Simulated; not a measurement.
# ZnO (P6_3mc): V_O, q = 0

Aim: the structure, spin and electronic states of V_O in ZnO (P6_3mc) with charge 0. The model is a cell of 32 host atoms with 1 O taken out.

Program: an electronic-structure code. Level of theory: plane-wave PAW DFT, r2SCAN; relaxation and single points of a defect supercell. Results are calculated unless marked as measured.

### Step 1. Starting point

The cell holds 31 atoms: 16 Zn and 15 O. Cell: a = 6.470 Å, b = 6.470 Å, c = 10.424 Å, α = 90.0°, β = 90.0°, γ = 120.0°. It derives from ZnO (space group P6_3mc). Nearest the centre at fractional (0.333, 0.667, 0.440): Zn6 at 1.97 Å, Zn29 at 1.97 Å, Zn13 at 1.97 Å, Zn9 at 1.98 Å, O4 at 3.21 Å, O27 at 3.21 Å, O11 at 3.21 Å, O8 at 3.21 Å.

Screening for the image-charge correction: ε∞ = (5.30, 5.30, 5.34), ε0 = (10.07, 10.07, 10.93), from a response run on this crystal (DFPT, PBEsol) at that run's own cell.

The cell's shortest repeat is 6.5 Å.

### Step 2. Relaxing the atoms, r2SCAN

Each atom starts 0.05 Å or so off its site in a random direction: a symmetric start keeps its symmetry, and would miss off-centre moves and Jahn–Teller distortions. Forces are taken at one point at (¼, ¼, ¼).

q0.relax/input.yaml reads:

```yaml
crystal:
  lattice:
    - [6.46979099, 0.0, 0.0]
    - [-3.23489549, 5.60300335, 0.0]
    - [0.0, 0.0, 10.424417]
  atoms:
    - { symbol: Zn, position: [0.33333333, 0.16666667, 0.25020876] }
    - { symbol: Zn, position: [0.16666667, 0.33333333, 0.00020876] }
    - { symbol: O, position: [0.33333333, 0.16666667, 0.43994624] }
    - { symbol: O, position: [0.16666667, 0.33333333, 0.18994624] }
    - { symbol: Zn, position: [0.33333333, 0.16666667, 0.75020876] }
    - { symbol: Zn, position: [0.16666667, 0.33333333, 0.50020876] }
    - { symbol: O, position: [0.33333333, 0.16666667, 0.93994624] }
    - { symbol: O, position: [0.16666667, 0.33333333, 0.68994624] }
    - { symbol: Zn, position: [0.33333333, 0.66666667, 0.25020876] }
    - { symbol: Zn, position: [0.16666667, 0.83333333, 0.00020876] }
    - { symbol: O, position: [0.16666667, 0.83333333, 0.18994624] }
    - { symbol: Zn, position: [0.33333333, 0.66666667, 0.75020876] }
    - { symbol: Zn, position: [0.16666667, 0.83333333, 0.50020876] }
    - { symbol: O, position: [0.33333333, 0.66666667, 0.93994624] }
    - { symbol: O, position: [0.16666667, 0.83333333, 0.68994624] }
    - { symbol: Zn, position: [0.83333333, 0.16666667, 0.25020876] }
    - { symbol: Zn, position: [0.66666667, 0.33333333, 0.00020876] }
    - { symbol: O, position: [0.83333333, 0.16666667, 0.43994624] }
    - { symbol: O, position: [0.66666667, 0.33333333, 0.18994624] }
    - { symbol: Zn, position: [0.83333333, 0.16666667, 0.75020876] }
    - { symbol: Zn, position: [0.66666667, 0.33333333, 0.50020876] }
    - { symbol: O, position: [0.83333333, 0.16666667, 0.93994624] }
    - { symbol: O, position: [0.66666667, 0.33333333, 0.68994624] }
    - { symbol: Zn, position: [0.83333333, 0.66666667, 0.25020876] }
    - { symbol: Zn, position: [0.66666667, 0.83333333, 0.00020876] }
    - { symbol: O, position: [0.83333333, 0.66666667, 0.43994624] }
    - { symbol: O, position: [0.66666667, 0.83333333, 0.18994624] }
    - { symbol: Zn, position: [0.83333333, 0.66666667, 0.75020876] }
    - { symbol: Zn, position: [0.66666667, 0.83333333, 0.50020876] }
    - { symbol: O, position: [0.83333333, 0.66666667, 0.93994624] }
    - { symbol: O, position: [0.66666667, 0.83333333, 0.68994624] }
  host:
    repeats: [2, 2, 2]
    atoms:
      - { symbol: Zn, position: [0.66666667, 0.33333333, 0.50041752] }
      - { symbol: Zn, position: [0.33333333, 0.66666667, 0.00041752] }
      - { symbol: O, position: [0.66666667, 0.33333333, 0.87989248] }
      - { symbol: O, position: [0.33333333, 0.66666667, 0.37989248] }
basis:
  ecutwfc: 500
  xc_grid: 2
hamiltonian:
  xc: r2scan
  pseudopotentials: { kind: paw, paw: { folder: soft_1 } }
kpoints:
  mp_grid: { grid: [1, 1, 1], shift: [0.25, 0.25, 0.25] }
scf:
  occupations: { method: fixed }
  max_iter: 60
output:
  forces: true
  charged_corrections:
    epsilon: [5.3, 5.3, 5.34]
    static_epsilon: [10.07, 10.07, 10.93]
    defect_position: [0.333333, 0.666667, 0.439946]
relax:
  f_tol: 0.02
  max_steps: 80
  random_displacement: { amplitude: 0.05, seed: 7496 }
checkpoint:
  write: "../q0.relax.run"
  compress: false
  write_wavefunctions: true
  write_every: 100000
```

Started as:

```sh
> dft run input.yaml --threads 4 --pin off --max-ram 7536MiB --backend cpu --events-out ev --progress --plain --runs-dir out
```

Numbers of over 12 decimals in the logs are rounded to 6 here.

Log:

```text
[... repeated set-up lines and file paths are left out, and long positions are rounded to six places ...]
Engine: dft, aarch64-unknown-linux-gnu
Pseudopotentials: kind: paw
Pseudopotential: Zn, paw, valence charge 12, recommended cutoff 500 eV (meta_gga), soft_1/Zn.paw
Pseudopotential: O, paw, valence charge 6, recommended cutoff 500 eV (meta_gga), soft_1/O.paw
Functional definition: r2SCAN
  parameter k0 = 0.174
  parameter k1 = 0.065
  parameter a1 = 4.9479
  exchange = r2scan_x(k0 = k0, k1 = k1, a1 = a1)
  correlation = r2scan_c
Crystal: 31 atoms, lattice volume = 377.888 Å³
Basis set: ecut = 500 eV, 9573 PW (Γ), exchange–correlation on 96×96×160 points (8 copies of the dense FFT grid, shifted against one another)
Bands: 172, of which v1, the nominal top of the filled ones, is band 141 counted from 1 (140 counted from 0)
Symmetry: 1 space group operations
k-points: 1
Non-local potential: Zn, projectors of the file, l = 0: 2, l = 1: 2, l = 2: 3, l = 3: 1
Non-local potential: O, projectors of the file, l = 0: 2, l = 1: 2, l = 2: 1
PAW form: soft (Blöchl's): semilocal exchange-correlation on the pseudo side does not see the compensation charge
PAW frozen core: Zn, regenerated for the run's functional (the file was generated under x = pbe(κ = 0.804, μ = 0.219515), c = pbe(β = 0.066725))
PAW frozen core: O, regenerated for the run's functional (the file was generated under x = pbe(κ = 0.804, μ = 0.219515), c = pbe(β = 0.066725))
PAW one-centre angular grid: Zn, 590 points (default); XC on 160 Gauss nodes
PAW one-centre angular grid: O, 302 points (default); XC on 160 Gauss nodes
Initial density: superposition of atomic densities (chi_scale 0.1, normalization cell, long waves kept (reshape's long-wave potential 0.73 eV rms))
Initial wavefunctions: pseudopotential atomic-orbital guess
Functional: x = r2scan, c = r2scan; τ floored in thin density (d = 2e-4 eV/Å³)
SCF iter   1: F=—  HF=-61756.658746 eV  |F-HF|=—  |Δ(HF+E_count)|=         —  Δρ=1.21e-1  dr2=3.08e1  dr2_τ=4.99e-1  ethr=3.10e-3  ⟨swp⟩=5.0  Hψ=630  notcnv=0  defer=29
preconditioner: auto → Resta (q_TF=auto, 2.598 Å⁻¹)  ε∞=5.9  [insulator: Δε(μ)=2.275 eV  Ē_g=14.551 eV  n_scr=110 (ndim 8)  ℏωp=32.1 eV  f_vac=0.000  ε∞_Penn≈5.9]
SCF iter   2: F=—  HF=-61749.415401 eV  |F-HF|=—  |Δ(HF+E_count)|=    7.24e0  Δρ=2.86e-2  dr2=3.43e0  dr2_τ=1.48e-1  ethr=3.10e-3  ⟨swp⟩=3.0  Hψ=321  notcnv=0  defer=28
SCF iter   3: F=—  HF=-61748.963440 eV  |F-HF|=—  |Δ(HF+E_count)|=   4.52e-1  Δρ=2.09e-2  dr2=1.64e0  dr2_τ=2.79e-2  ethr=1.22e-3  ⟨swp⟩=2.0  Hψ=317  notcnv=0  defer=28
SCF iter   4: F=—  HF=-61748.921291 eV  |F-HF|=—  |Δ(HF+E_count)|=   4.21e-2  Δρ=8.51e-3  dr2=1.78e-1  dr2_τ=5.34e-3  ethr=5.81e-4  ⟨swp⟩=3.0  Hψ=276  notcnv=0  defer=29
SCF iter   5: F=—  HF=-61748.992833 eV  |F-HF|=—  |Δ(HF+E_count)|=   7.15e-2  Δρ=5.14e-3  dr2=8.63e-2  dr2_τ=7.45e-3  ethr=6.30e-5  ⟨swp⟩=3.0  Hψ=321  notcnv=0  defer=29
SCF iter   6: F=—  HF=-61748.967106 eV  |F-HF|=—  |Δ(HF+E_count)|=   2.57e-2  Δρ=1.53e-3  dr2=5.03e-3  dr2_τ=5.75e-5  ethr=3.06e-5  ⟨swp⟩=2.0  Hψ=287  notcnv=0  defer=29
SCF iter   7: F=—  HF=-61748.970038 eV  |F-HF|=—  |Δ(HF+E_count)|=   2.93e-3  Δρ=7.40e-4  dr2=1.40e-3  dr2_τ=6.76e-5  ethr=1.78e-6  ⟨swp⟩=2.0  Hψ=314  notcnv=0  defer=29
SCF iter   8: F=—  HF=-61748.969642 eV  |F-HF|=—  |Δ(HF+E_count)|=   3.96e-4  Δρ=3.58e-4  dr2=3.30e-4  dr2_τ=6.80e-6  ethr=4.97e-7  ⟨swp⟩=2.0  Hψ=275  notcnv=0  defer=29
SCF iter   9: F=—  HF=-61748.969595 eV  |F-HF|=—  |Δ(HF+E_count)|=   4.64e-5  Δρ=8.14e-5  dr2=1.87e-5  dr2_τ=1.61e-6  ethr=1.17e-7  ⟨swp⟩=2.0  Hψ=285  notcnv=0  defer=29
SCF iter  10: F=-61748.969595 eV  HF=-61748.969601 eV  |F-HF|=6.17e-6  |Δ(HF+E_count)|=   6.05e-6  Δρ=5.71e-5  dr2=9.35e-6  dr2_τ=1.04e-6  ethr=3.55e-9  ⟨swp⟩=4.0  Hψ=589  notcnv=0
SCF 1 converged in 10 iterations: F = -61748.969595 eV  dr2 = 9.35e-6
  greatest PAW one-centre occupation: 0.987 electrons in one spin orbital (limit 2), on the Zn atom at site 8 (counted from 0), in its partial waves of l = 2
relax step   1: F+E_penalty+E_count = -61748.96959512 eV  Δ(F+E_penalty+E_count) = +0.000e0 eV  max|allowed force component| = 1.030e0 eV/Å  Δτ_max = 0.0000 Å  (10 SCF iters, dr2 threshold 1.00e-5 eV, accepted)
[... the SCF cycles and remarks between the steps are left out from here to the last step ...]
relax step   2: F+E_penalty+E_count = -61749.52493286 eV  Δ(F+E_penalty+E_count) = -5.553e-1 eV  max|allowed force component| = 5.853e-1 eV/Å  Δτ_max = 0.1193 Å  (7 SCF iters, dr2 threshold 6.63e-5 eV, accepted)
relax step   3: F+E_penalty+E_count = -61749.78948683 eV  Δ(F+E_penalty+E_count) = -2.646e-1 eV  max|allowed force component| = 2.478e-1 eV/Å  Δτ_max = 0.1854 Å  (7 SCF iters, dr2 threshold 2.14e-5 eV, accepted)
relax step   4: F+E_penalty+E_count = -61749.80854954 eV  Δ(F+E_penalty+E_count) = -1.906e-2 eV  max|allowed force component| = 8.065e-2 eV/Å  Δτ_max = 0.0292 Å  (6 SCF iters, dr2 threshold 1.10e-5 eV, accepted)
relax step   5: F+E_penalty+E_count = -61749.81213865 eV  Δ(F+E_penalty+E_count) = -3.589e-3 eV  max|allowed force component| = 1.741e-2 eV/Å  Δτ_max = 0.0139 Å  (7 SCF iters, dr2 threshold 6.89e-7 eV, accepted)
iter 1 solved again at ethr=2.28e-11 eV; its pass at ethr=3.10e-3 eV (dr2=6.43e-8 eV) is discarded
SCF iter   1: F=—  HF=-61749.812139 eV  |F-HF|=—  |Δ(HF+E_count)|=         —  Δρ=4.45e-6  dr2=6.43e-8  dr2_τ=1.42e-9  ethr=2.28e-11  ⟨swp⟩=1.0  Hψ=437  notcnv=0  defer=25
SCF iter   2: F=-61749.812139 eV  HF=-61749.812139 eV  |F-HF|=2.82e-9  |Δ(HF+E_count)|=   9.68e-9  Δρ=2.26e-6  dr2=2.75e-8  dr2_τ=3.86e-10  ethr=2.28e-11  ⟨swp⟩=3.0  Hψ=445  notcnv=0
SCF 6 converged in 2 iterations: F = -61749.812139 eV  dr2 = 2.75e-8
relax step   6: F+E_penalty+E_count = -61749.81213867 eV  Δ(F+E_penalty+E_count) = -1.557e-8 eV  max|allowed force component| = 1.741e-2 eV/Å  Δτ_max = 0.0000 Å  (2 SCF iters, accepted)
NSCF: frozen V_eff on 1 k-points
the band table was solved once a step of the walk had ended and its energy, with any forces and stress, was formed, with the checks that follow a solve (736 applications of the Hamiltonian). They found nothing against the state; [...]
iter 1 solved again at ethr=9.74e-12 eV; its pass at ethr=3.10e-3 eV (dr2=2.75e-8 eV) is discarded
SCF iter   1: F=—  HF=-61749.812139 eV  |F-HF|=—  |Δ(HF+E_count)|=         —  Δρ=2.26e-6  dr2=2.74e-8  dr2_τ=3.87e-10  ethr=9.74e-12  ⟨swp⟩=1.0  Hψ=478  notcnv=0
SCF iter   2: F=-61749.812139 eV  HF=-61749.812139 eV  |F-HF|=2.42e-9  |Δ(HF+E_count)|=   3.00e-9  Δρ=1.57e-6  dr2=1.49e-8  dr2_τ=1.28e-10  ethr=9.73e-12  ⟨swp⟩=3.0  Hψ=443  notcnv=0
SCF 7 converged in 2 iterations: F = -61749.812139 eV  dr2 = 1.49e-8
NSCF: frozen V_eff on 1 k-points
the band table was solved once a step of the walk had ended and its energy, with any forces and stress, was formed, with the checks that follow a solve (568 applications of the Hamiltonian). They found nothing against the state; [...]
SCF converged after 2 iterations
Free energy (F): -61749.812139 eV
Harris-Foulkes:  -61749.812139 eV  (|F-HF|=2.42e-9)
Internal energy: -61749.812139 eV  (E = F + TS)
E sigma→0 (E₀):  -61749.812139 eV
Fermi energy:    6.980385 eV
--- Per-component energies (eV) ---
  E_band       = 319.974263
  E_kinetic    = 4856.332294
  E_local      = -35367.979469  (includes V_loc(G=0)·N_el)
  E_nonlocal   = 14075.115221
  E_hartree    = 13327.727428
  E_xc         = -2167.574778
  E_vxc        = -2331.271255  (∫ρ·V_xc dr)
  E_paw        = -33162.916342  (= ΣΔE_a)
  E_vpaw       = -7704.810599  (= ΣTr[D̂ρ^β])
  E_aug_tail   = 0.005088  (compensation charges beyond the density's cutoff)
  E_vtau       = 137.129546  (kinetic-family band-sum trace: ∫τ·v_τ [+ j·A + Jᵃ·Aᵃ] dr)
  E_ewald      = -23307.120595
  E_core_change = -3.400987  (= ΣΔE_core)
  E_smearing   = -0.000000  (= −TS)
  E_closure    = -0.000000  (closes the sum)
  Σ components = -61749.812139   (vs F -61749.812139, Δ=0.00e0)
--- Forces (eV/Å), atoms counted from 1 ---
  atom   1  Zn     0.00343527     0.00104729    -0.00308288
  atom   2  Zn     0.00721439     0.00902965     0.00240575
  atom   3  O     -0.00230304     0.01742008    -0.00859363
  atom   4  O      0.01153188     0.00310773     0.00020792
  atom   5  Zn     0.00549842    -0.00381538     0.00113688
  atom   6  Zn     0.00265506    -0.01427982     0.00628337
  atom   7  O      0.00070581     0.00966224    -0.00072951
  atom   8  O      0.00034055     0.00898140     0.00016792
  atom   9  Zn     0.00115355     0.00090475     0.00833255
  atom  10  Zn     0.00238291    -0.00375048     0.00198010
  atom  11  O     -0.00560646     0.01005433     0.00739778
  atom  12  Zn     0.00074411     0.00147919    -0.00861317
  atom  13  Zn     0.00750821    -0.00998261    -0.00179209
  atom  14  O     -0.00072860     0.00143209     0.00315156
  atom  15  O      0.00059265    -0.00436058     0.00740940
  atom  16  Zn    -0.00551078    -0.00792597    -0.00241137
  atom  17  Zn    -0.00538728    -0.00292489    -0.01101961
  atom  18  O     -0.00557085     0.00232162    -0.00102688
  atom  19  O     -0.00794607    -0.00286214     0.01012910
  atom  20  Zn    -0.00626786    -0.00727501     0.00117477
  atom  21  Zn    -0.00101564    -0.00358738    -0.00466577
  atom  22  O     -0.00248809    -0.00200870    -0.00091803
  atom  23  O      0.00113699    -0.00645675    -0.00440093
  atom  24  Zn     0.00472422    -0.00048080     0.00398598
  atom  25  Zn    -0.00256840    -0.00671187    -0.00102320
  atom  26  O      0.00205052    -0.00444452    -0.00389557
  atom  27  O      0.00266197     0.00225819    -0.00283594
  atom  28  Zn     0.00471161     0.00619734     0.00291525
  atom  29  Zn    -0.00527501     0.00449511    -0.00682149
  atom  30  O     -0.00223152     0.00038882     0.00162870
  atom  31  O     -0.00641431     0.00222380     0.00915629
  max |Σ_I F_I| component: 5.63e-3 eV/Å
--- Band table (eV) ---
  k-point 0: bands = ["-12.0855", "-11.9368", "-11.8811", "-11.8636", [... 164 left out ...] "16.4659", "16.5626", "16.7461", "16.8495"]
--- Relaxed structure (6 steps of the walk, 6 accepted, 0 SCFs on fresh bases) ---
  F+E_penalty+E_count = -61749.81213867 eV   max|allowed force component| = 1.741e-2 eV/Å
  atoms:
    - { symbol: Zn, position: [0.336739, 0.165937, 0.248649] }
    - { symbol: Zn, position: [0.166154, 0.337722, 0.002635] }
    - { symbol: O, position: [0.332763, 0.164545, 0.440128] }
    - { symbol: O, position: [0.172469, 0.341177, 0.194519] }
    - { symbol: Zn, position: [0.331678, 0.164277, 0.745762] }
    - { symbol: Zn, position: [0.182448, 0.358752, 0.492121] }
    - { symbol: O, position: [0.329784, 0.167072, 0.938349] }
    - { symbol: O, position: [0.169413, 0.336951, 0.683285] }
    - { symbol: Zn, position: [0.334693, 0.665693, 0.276969] }
    - { symbol: Zn, position: [0.166362, 0.834598, 0.001621] }
    - { symbol: O, position: [0.172100, 0.829486, 0.192870] }
    - { symbol: Zn, position: [0.335005, 0.666437, 0.749426] }
    - { symbol: Zn, position: [0.179455, 0.821065, 0.491039] }
    - { symbol: O, position: [0.332862, 0.668199, 0.938725] }
    - { symbol: O, position: [0.168139, 0.831567, 0.683430] }
    - { symbol: Zn, position: [0.835593, 0.164901, 0.250967] }
    - { symbol: Zn, position: [0.665497, 0.335087, -0.004145] }
    - { symbol: O, position: [0.837618, 0.164000, 0.441427] }
    - { symbol: O, position: [0.668811, 0.331715, 0.187423] }
    - { symbol: Zn, position: [0.836945, 0.165171, 0.745713] }
    - { symbol: Zn, position: [0.669341, 0.331345, 0.498953] }
    - { symbol: O, position: [0.834201, 0.166422, 0.938441] }
    - { symbol: O, position: [0.667303, 0.333201, 0.689996] }
    - { symbol: Zn, position: [0.835181, 0.663791, 0.248232] }
    - { symbol: Zn, position: [0.662969, 0.834568, 0.002887] }
    - { symbol: O, position: [0.836136, 0.667640, 0.439773] }
    - { symbol: O, position: [0.659100, 0.827417, 0.194800] }
    - { symbol: Zn, position: [0.835916, 0.668434, 0.746044] }
    - { symbol: Zn, position: [0.644979, 0.819705, 0.492545] }
    - { symbol: O, position: [0.833535, 0.670830, 0.938526] }
    - { symbol: O, position: [0.664789, 0.832461, 0.683487] }
```

The job ended after 39 s (4 threads of Arm Neoverse V1, shared host; peak memory 0.93 GiB).

Relaxation path:

```csv
step,energy less that of the first step (eV),largest force component (eV/Å)
1,0.0000,1.0297
2,-0.5553,0.5853
3,-0.8199,0.2478
4,-0.8390,0.0806
5,-0.8425,0.0174
6,-0.8425,0.0174
```

The atoms that moved most (Å, from the sites as typed, ahead of the random displacement, the mean shift of all atoms taken out):

```csv
atom,dx,dy,dz,length
Zn9,0.005,-0.005,0.288,0.288
Zn6,0.013,0.143,-0.075,0.162
Zn13,0.116,-0.068,-0.086,0.159
Zn29,-0.103,-0.076,-0.071,0.146
O27,-0.037,-0.033,0.060,0.077
O4,0.005,0.045,0.057,0.073
O8,-0.001,0.021,-0.060,0.064
O11,0.041,-0.021,0.040,0.061
```

The relaxed structure:

```xyz
31
Lattice="6.4698 0.0000 0.0000 -3.2349 5.6030 0.0000 0.0000 0.0000 10.4244" Properties=species:S:1:pos:R:3 pbc="T T T"
Zn    1.6418    0.9297    2.5920
Zn   -0.0175    1.8923    0.0275
O     1.6206    0.9219    4.5881
O     0.0122    1.9116    2.0278
Zn    1.6145    0.9204    7.7741
Zn    0.0199    2.0101    5.1301
O     1.5932    0.9361    9.7817
O     0.0061    1.8879    7.1228
Zn    0.0119    3.7299    2.8872
Zn   -1.6235    4.6763    0.0169
O    -1.5699    4.6476    2.0106
Zn    0.0116    3.7340    7.8123
Zn   -1.4950    4.6004    5.1188
O    -0.0080    3.7439    9.7857
O    -1.6022    4.6593    7.1244
Zn    4.8727    0.9239    2.6162
Zn    3.2217    1.8775   -0.0432
O     4.8887    0.9189    4.6016
O     3.2540    1.8586    1.9538
Zn    4.8805    0.9255    7.7736
Zn    3.2586    1.8565    5.2013
O     4.8588    0.9325    9.7827
O     3.2394    1.8669    7.1928
Zn    3.2562    3.7192    2.5877
Zn    1.5895    4.6761    0.0301
O     3.2499    3.7408    4.5844
O     1.5876    4.6360    2.0307
Zn    3.2459    3.7452    7.7771
Zn    1.5212    4.5928    5.1345
O     3.2227    3.7587    9.7836
O     1.6081    4.6643    7.1250
```

The largest force component ends at 0.0174 eV/Å, within the tolerance of 0.02 eV/Å. The energy fell by 0.84 eV, counted from the randomly displaced start.

The atoms nearest to the centre after the run:

```csv
atom,distance (Å)
Zn9,1.699
Zn13,1.808
Zn6,1.809
Zn29,1.830
O8,3.138
O27,3.140
O15,3.141
O4,3.142
O31,3.146
O11,3.151
```

(Part 1 of 2 ends here.)

[Logs are printed without paths, hosts, clocks, repeated set-up lines and the standing remarks that a program may print on its own settings, such as how far it seeks lower states.]

[Hosts, paths, dates, database ids (printed as entryN), source tags and the programs' standing remarks are cut or masked in the printed files.]

[A defect's name tells the site on which it was built; relaxed atoms can leave that site.]

[For some hosts the program warned that the k-mesh of the response run may be too coarse for force constants and the static dielectric constant; such warnings are not shown here.]
